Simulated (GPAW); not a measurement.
# MoI2O2 (model structure): what the settings do to the optical spectrum

Aim: to see which settings the spectrum of MoI2O2 (model structure) depends on, and what each costs. The structure is a model built here, which may or may not match a known phase. The cell given below was relaxed beforehand with the unnamed code.

Calculated with GPAW 26.7.0; DFT, PBE, plane-wave PAW (GPAW data sets), scalar-relativistic, RPA, optical limit.

## 1. Set-up

The cell holds 5 atoms: 2 I, 1 Mo and 2 O. Its edges and angles: a = 3.801 Å, b = 3.802 Å, c = 21.345 Å, α = 90.0°, β = 90.0°, γ = 90.0°. All W replaced by Mo in a single layer of WI2O2. Vacuum lies along c.

## 2. Ground state

First the ground state: is it a metal or has it a gap?

This step: DFT, PBE, plane-wave PAW (GPAW data sets), scalar-relativistic, ground state (GPAW 26.7.0).

Input file gs.py:

```python
from ase import Atoms
from ase.dft.bandgap import bandgap
from gpaw import GPAW, PW, FermiDirac

atoms = Atoms(['I', 'I', 'Mo', 'O', 'O'],
              cell=[[3.80148353, 0.00000000, 0.00000000],
                    [0.00000000, 3.80157372, 0.00000000],
                    [0.00000000, 0.00000000, 21.34500075]],
              scaled_positions=[[1.00000000, 1.00000000, 0.62837344],
                                [0.00000000, 0.00000000, 0.37162656],
                                [0.00000000, 0.00000000, 0.50000000],
                                [0.50000000, 1.00000000, 0.50000000],
                                [0.00000000, 0.50000000, 0.50000000]],
              pbc=[True, True, False])
atoms.calc = GPAW(mode=PW(450), xc='PBE', kpts={'size': (6, 6, 1), 'gamma': True},
                  occupations=FermiDirac(0.05), maxiter=150, txt='gs.txt')
print('energy (eV)', atoms.get_potential_energy())
print('Fermi level (eV)', atoms.calc.get_fermi_level())
print('valence electrons', atoms.calc.get_number_of_electrons())
print('gap (eV)', bandgap(atoms.calc, output=None)[0])
print('direct gap (eV)', bandgap(atoms.calc, direct=True, output=None)[0])
atoms.calc.write('gs.gpw')
```

On the command line:

```console
$ OMP_NUM_THREADS=1 python gs.py
```

Numbers of over 12 decimals in the logs are rounded to 6 here.

Output:

```text
__  _  _
 | _ |_)|_||  |
 |__||  | ||/\| - 26.7.0

Versions:
  Python: 3.12.14
  ASE:    3.29.0
  Numpy:  2.5.5
  Scipy:  1.18.1
  Libxc:  7.0.0

Input parameters:
  mode=PW(ecut=450.000000),
  kpts=MonkhorstPack(size=(6, 6, 1), gamma=True),
  maxiter=150,
  occupations=Occupations(name='fermi-dirac', width=0.05, fixmagmom=False),
  xc=XC(name='PBE')

Diagonalizing LCAO Hamiltonian
Converting LCAO to pw mode
[...]
|          0 |       -64.465 |     2.000 |
|        ... |               |           |
|         13 |        -4.128 |     2.000 |
|         14 |        -4.128 |     2.000 |
[...]
|         26 |         3.204 |     0.000 |
|         27 |         3.862 |     0.000 |

No gap
No difference between direct/indirect transitions
vacuum-level: 3.645  # V

--- standard output ---
energy (eV) -28.488008
Fermi level (eV) -1.625814
valence electrons 40.0
gap (eV) 0.0
direct gap (eV) 0.0
[key lines of the parts left out:]
Converged in 13 steps
Free energy:     -28.496133
dipole moment: (-25.142387, -62.400064, 0.000194)  # |e|*Ang
```

It took 47 s on 1 thread of Arm Neoverse V2, shared host; peak memory 0.27 GiB.

Read-outs, printed or worked out from the files:

| Quantity | Value |
| --- | --- |
| energy | -28.49 eV |
| Fermi energy | -1.626 eV |
| electrons | 40 |

There are states at the Fermi level within the smearing, so the occupations stay smeared and the carriers get a Drude term.

## 3. Bands for the response

At the fixed density, many empty bands are solved on the mesh of the response, since the spectrum sums over them.

This step: DFT, PBE, plane-wave PAW (GPAW data sets), scalar-relativistic, bands at fixed density (GPAW 26.7.0).

Input file nscf.py:

```python
from ase.dft.bandgap import bandgap
from gpaw import GPAW, FermiDirac

calc = GPAW('gs.gpw').fixed_density(kpts={'size': (18, 18, 1), 'gamma': True}, nbands=55, convergence={'bands': 49},
                                    occupations=FermiDirac(0.05), txt='nscf.txt')
print('gap (eV)', bandgap(calc, output=None)[0])
print('direct gap (eV)', bandgap(calc, direct=True, output=None)[0])
calc.write('full.gpw', mode='all')
```

On the command line:

```console
$ OMP_NUM_THREADS=1 python nscf.py
```

Output:

```text
Diagonalizing LCAO Hamiltonian
Converting LCAO to pw mode
convergence criteria:
- Maximum integral of absolute [eigenst]ate change: 4e-08 eV^2 / valence electron
maximum number of iterations: 150

SCF iterations
|iter     |      energy | eigst |  dens |
|iter:   1||             | +3.07 |       |
|iter:   2||             | +1.73 |       |
|iter:   3||             | +0.85 |       |
[...]
|iter:  12||             | -6.50 |       |
|iter:  13||             | -7.06 |       |
|iter:  14||             | -7.56c|       |
SCF steps: 14
  __  _  _
 | _ |_)|_||  |
 |__||  | ||/\| - 26.7.0

Versions:
  Python: 3.12.14
  ASE:    3.29.0
  Numpy:  2.5.5
  Scipy:  1.18.1
  Libxc:  7.0.0

Input parameters:
  mode=PW(ecut=450.000000),
  convergence={'bands': 49},
  gpts=array([ 20,  20, 105]),
  kpts=MonkhorstPack(size=(18, 18, 1), gamma=True),
  maxiter=150,
  nbands=55,
  occupations=Occupations(name='fermi-dirac', width=0.05, fixmagmom=False),
  parallel={},
  xc=XC(name='PBE')

--- standard output ---
gap (eV) 0.0
direct gap (eV) 0.0
```

Run time: 9.7 min. Hardware: 1 thread; peak memory 0.99 GiB.

## 4. Dielectric function, RPA

Local fields let the induced charge screen the field inside the cell, which as a rule lowers ε, most along directions where the density is uneven.

This step: DFT, PBE, plane-wave PAW (GPAW data sets), scalar-relativistic, RPA, optical limit (GPAW 26.7.0).

Input file df.py:

```python
from gpaw.response.df import DielectricFunction

df = DielectricFunction('full.gpw', frequencies={'type': 'nonlinear', 'domega0': 0.03, 'omega2': 8},
                        ecut=80,
                        eta=0.2,
                        nbands=49,
                        truncation='2D',
                        rate=0.05,
                        txt='df.txt')
for direction in ['x', 'y', 'z']:
    df.get_polarizability(xc='RPA', direction=direction, filename=f'df_{direction}.csv')
```

On the command line:

```console
$ OMP_NUM_THREADS=1 python df.py
```

Output:

```text
Using integrator: PointIntegrator
NonLinearFrequencyDescriptor(from 0.000 to 77.986 eV, 517 points)
Nonperiodic BCs:  [False False  True]
Using integrator: PointIntegrator
NonLinearFrequencyDescriptor(from 0.000 to 77.986 eV, 517 points)
Nonperiodic BCs:  [False False  True]
Using integrator: PointIntegrator

Calculating chi0 body with:
    Ground state adapter containing:
    Number of spins: 1
    Number of kpoints: 324
    Number of irreducible kpoints: 100
    Number of completely occupied states: 18
    Number of partially occupied states: 23

[...]
Integral kind: spectral function wings

Calculating drude chi0 with:
    Number of frequency points:517
    Plasma frequency decay rate: 0.05 eV

    Ground state adapter containing:
    Number of spins: 1
    Number of kpoints: 324
    Number of irreducible kpoints: 100
    Number of completely occupied states: 18
    Number of partially occupied states: 23

Symmetries of q_c:
    Direct symmetries (Uq -> q): 8
    Indirect symmetries (TUq -> q): 0
In total 8 allowed symmetries.

100 groups of equivalent kpoints. 69.135802% reduction.

Integral kind: intraband
Plasma frequency:
[[1.32+0.j 0.  +0.j 0.  +0.j]
 [0.  +0.j 1.32+0.j 0.  +0.j]
 [0.  +0.j 0.  +0.j 0.  +0.j]]
```

Elapsed: 5 min, on 1 thread; peak memory 6 GiB.

This step gave:

* strongest absorbance peak: 1.317 eV
* peak absorbance: 14.96 %

Table of absorbance of the free sheet, E ∥ x or y by photon energy; read off at these points:

photon energy (eV), absorbance of the free sheet, E ∥ x or y (%) and a bar:
```
    0.500        1.3 
    0.750        1.8 #
    1.000        5.3 #########
    1.250       14.2 ############################
    1.314       15.0 ##############################
    1.500       11.3 ######################
    1.750        8.3 ###############
    2.000        5.4 #########
    2.250        3.9 ######
    2.500        3.6 #####
    2.750        3.1 ####
    3.000        3.3 ####
    3.250        3.0 ####
    3.500        3.4 ####
    3.750        3.3 ####
    4.000        3.7 #####
    4.250        3.9 ######
    4.500        4.3 #######
    4.750        3.7 #####
    5.000        3.4 #####
    5.250        3.7 #####
    5.500        4.3 #######
    5.750        4.9 ########
    6.000        4.7 #######
    6.250        4.1 ######
    6.500        4.2 ######
    6.750        4.3 #######
    7.000        5.3 #########
    7.250        6.7 ############
    7.500        7.0 #############
    7.750        7.8 ##############
    8.000        9.4 ##################
    8.250       10.4 ####################
    8.500       10.8 #####################
    8.750       11.0 #####################
    9.000       11.2 ######################
    9.153       11.6 #######################
    9.250       11.5 ######################
```

## 5. Broadening, 0.3 eV

Only the lines' width or shape changes, not the transitions.

Changes to df.py since step 4:

```diff
@@ -4,3 +4,3 @@
                         ecut=80,
-                        eta=0.2,
+                        eta=0.3,
                         nbands=49,
@@ -9,3 +9,3 @@
                         txt='df.txt')
-for direction in ['x', 'y', 'z']:
+for direction in ['x']:
     df.get_polarizability(xc='RPA', direction=direction, filename=f'df_{direction}.csv')
```

On the command line:

```console
$ OMP_NUM_THREADS=1 python df.py
```

Output:

```text
Using integrator: PointIntegrator
NonLinearFrequencyDescriptor(from 0.000 to 77.986 eV, 517 points)
Nonperiodic BCs:  [False False  True]
Using integrator: PointIntegrator
NonLinearFrequencyDescriptor(from 0.000 to 77.986 eV, 517 points)
Nonperiodic BCs:  [False False  True]
Using integrator: PointIntegrator

Calculating chi0 body with:
    Ground state adapter containing:
    Number of spins: 1
    Number of kpoints: 324
    Number of irreducible kpoints: 100
    Number of completely occupied states: 18
    Number of partially occupied states: 23

[...]
Integral kind: spectral function wings

Calculating drude chi0 with:
    Number of frequency points:517
    Plasma frequency decay rate: 0.05 eV

    Ground state adapter containing:
    Number of spins: 1
    Number of kpoints: 324
    Number of irreducible kpoints: 100
    Number of completely occupied states: 18
    Number of partially occupied states: 23

Symmetries of q_c:
    Direct symmetries (Uq -> q): 8
    Indirect symmetries (TUq -> q): 0
In total 8 allowed symmetries.

100 groups of equivalent kpoints. 69.135802% reduction.

Integral kind: intraband
Plasma frequency:
[[1.32+0.j 0.  +0.j 0.  +0.j]
 [0.  +0.j 1.32+0.j 0.  +0.j]
 [0.  +0.j 0.  +0.j 0.  +0.j]]
```

Elapsed: 3.4 min, on 1 thread; peak memory 6 GiB.

Read-outs, printed or worked out from the files:

| Property | Result |
| --- | --- |
| strongest absorbance peak | 1.349 eV |
| peak absorbance | 11.54 % |

The runs together. Absorbance of the free sheet against photon energy; read off at these points:

```tsv
photon energy (eV)	base run (%)	broadening, 0.3 eV (%)
0.50	1.32	1.42
1.00	5.35	5.42
1.31	14.9	11.4
1.35	14.8	11.5
1.50	11.3	10.4
2.00	5.43	5.92
2.50	3.57	3.88
3.00	3.33	3.43
3.50	3.36	3.41
4.00	3.73	3.73
4.50	4.30	4.12
5.00	3.44	3.66
5.50	4.29	4.29
6.00	4.68	4.63
6.50	4.21	4.40
7.00	5.35	5.49
7.50	7.01	7.05
8.00	9.39	9.07
8.50	10.8	10.4
9.00	11.2	11.0
9.15	11.6	11.1
```

The strongest peak goes from 1.32 to 1.35 eV, at about the same cost with the bands' step included (this step alone took 3.4 min, against 5 min). The two runs hold different numbers of directions, so their times don't compare closely.

## 6. Carrier damping, 0.4 eV

The carriers' scattering rate is a typed number in the Drude term.

Changes to df.py since step 5:

```diff
@@ -4,6 +4,6 @@
                         ecut=80,
-                        eta=0.3,
+                        eta=0.2,
                         nbands=49,
                         truncation='2D',
-                        rate=0.05,
+                        rate=0.4,
                         txt='df.txt')
```

On the command line:

```console
$ OMP_NUM_THREADS=1 python df.py
```

Output:

```text
Using integrator: PointIntegrator
NonLinearFrequencyDescriptor(from 0.000 to 77.986 eV, 517 points)
Nonperiodic BCs:  [False False  True]
Using integrator: PointIntegrator
NonLinearFrequencyDescriptor(from 0.000 to 77.986 eV, 517 points)
Nonperiodic BCs:  [False False  True]
Using integrator: PointIntegrator

Calculating chi0 body with:
    Ground state adapter containing:
    Number of spins: 1
    Number of kpoints: 324
    Number of irreducible kpoints: 100
    Number of completely occupied states: 18
    Number of partially occupied states: 23

[...]
Integral kind: spectral function wings

Calculating drude chi0 with:
    Number of frequency points:517
    Plasma frequency decay rate: 0.4 eV

    Ground state adapter containing:
    Number of spins: 1
    Number of kpoints: 324
    Number of irreducible kpoints: 100
    Number of completely occupied states: 18
    Number of partially occupied states: 23

Symmetries of q_c:
    Direct symmetries (Uq -> q): 8
    Indirect symmetries (TUq -> q): 0
In total 8 allowed symmetries.

100 groups of equivalent kpoints. 69.135802% reduction.

Integral kind: intraband
Plasma frequency:
[[1.32+0.j 0.  +0.j 0.  +0.j]
 [0.  +0.j 1.32+0.j 0.  +0.j]
 [0.  +0.j 0.  +0.j 0.  +0.j]]
```

The job ended after 3.5 min (1 thread; peak memory 6 GiB).

Read-outs, printed or worked out from the files:

```
strongest absorbance peak : 1.315 eV
peak absorbance           : 15.40 %
```

The runs together. The absorbance of the free sheet by photon energy; read off at these points:

```tsv
photon energy (eV)	base run (%)	carrier damping, 0.4 eV (%)
0.500	1.32	-
0.750	1.83	-
1.000	5.35	-
1.250	14.2	14.7
1.314	15.0	15.4
1.500	11.3	11.7
1.750	8.32	8.64
2.000	5.43	5.70
2.250	3.86	4.08
2.500	3.57	3.76
2.750	3.09	3.25
3.000	3.33	3.46
3.250	3.00	3.11
3.500	3.36	3.46
3.750	3.26	3.34
4.000	3.73	3.80
4.250	3.93	4.00
4.500	4.30	4.35
4.750	3.71	3.77
5.000	3.44	3.49
5.250	3.66	3.70
5.500	4.29	4.33
5.750	4.88	4.92
6.000	4.68	4.72
6.250	4.09	4.13
6.500	4.21	4.23
6.750	4.34	4.36
7.000	5.35	5.37
7.250	6.67	6.69
7.500	7.01	7.03
7.750	7.81	7.83
8.000	9.39	9.40
8.250	10.4	10.4
8.500	10.8	10.8
8.750	11.0	11.0
9.000	11.2	11.2
9.153	11.6	11.6
9.250	11.5	11.5
```

The strongest peak stays at 1.32 eV, at about the same cost with the bands' step included (this step alone took 3.5 min, against 5 min). The two runs hold different numbers of directions, so their times don't compare closely.

## 7. Fewer bands

Transitions reach only as high as the empty bands summed, and the bands left out also lower the static response.

Changes to df.py since step 6:

```diff
@@ -5,5 +5,5 @@
                         eta=0.2,
-                        nbands=49,
+                        nbands=29,
                         truncation='2D',
-                        rate=0.4,
+                        rate=0.05,
                         txt='df.txt')
```

On the command line:

```console
$ OMP_NUM_THREADS=1 python df.py
```

Output:

```text
Using integrator: PointIntegrator
NonLinearFrequencyDescriptor(from 0.000 to 70.925 eV, 507 points)
Nonperiodic BCs:  [False False  True]
Using integrator: PointIntegrator
NonLinearFrequencyDescriptor(from 0.000 to 70.925 eV, 507 points)
Nonperiodic BCs:  [False False  True]
Using integrator: PointIntegrator

Calculating chi0 body with:
    Ground state adapter containing:
    Number of spins: 1
    Number of kpoints: 324
    Number of irreducible kpoints: 100
    Number of completely occupied states: 18
    Number of partially occupied states: 23

[...]
Integral kind: spectral function wings

Calculating drude chi0 with:
    Number of frequency points:507
    Plasma frequency decay rate: 0.05 eV

    Ground state adapter containing:
    Number of spins: 1
    Number of kpoints: 324
    Number of irreducible kpoints: 100
    Number of completely occupied states: 18
    Number of partially occupied states: 23

Symmetries of q_c:
    Direct symmetries (Uq -> q): 8
    Indirect symmetries (TUq -> q): 0
In total 8 allowed symmetries.

100 groups of equivalent kpoints. 69.135802% reduction.

Integral kind: intraband
Plasma frequency:
[[1.32+0.j 0.  +0.j 0.  +0.j]
 [0.  +0.j 1.32+0.j 0.  +0.j]
 [0.  +0.j 0.  +0.j 0.  +0.j]]
```

Elapsed: 2.5 min, on 1 thread; peak memory 5.9 GiB.

This step gave:

| Item | Value |
| --- | --- |
| strongest absorbance peak | 1.317 eV |
| peak absorbance | 14.99 % |

(Continued in part 2 of 2.)

[Machine, clock and banner lines and Python warnings are left out of the logs.]

[Logs are printed without paths, hosts, clocks, repeated set-up lines and the standing remarks that a program may print on its own settings, such as how far it seeks lower states.]

[Hosts, paths, dates, database ids (printed as entryN), source tags and the programs' standing remarks are cut or masked in the printed files.]
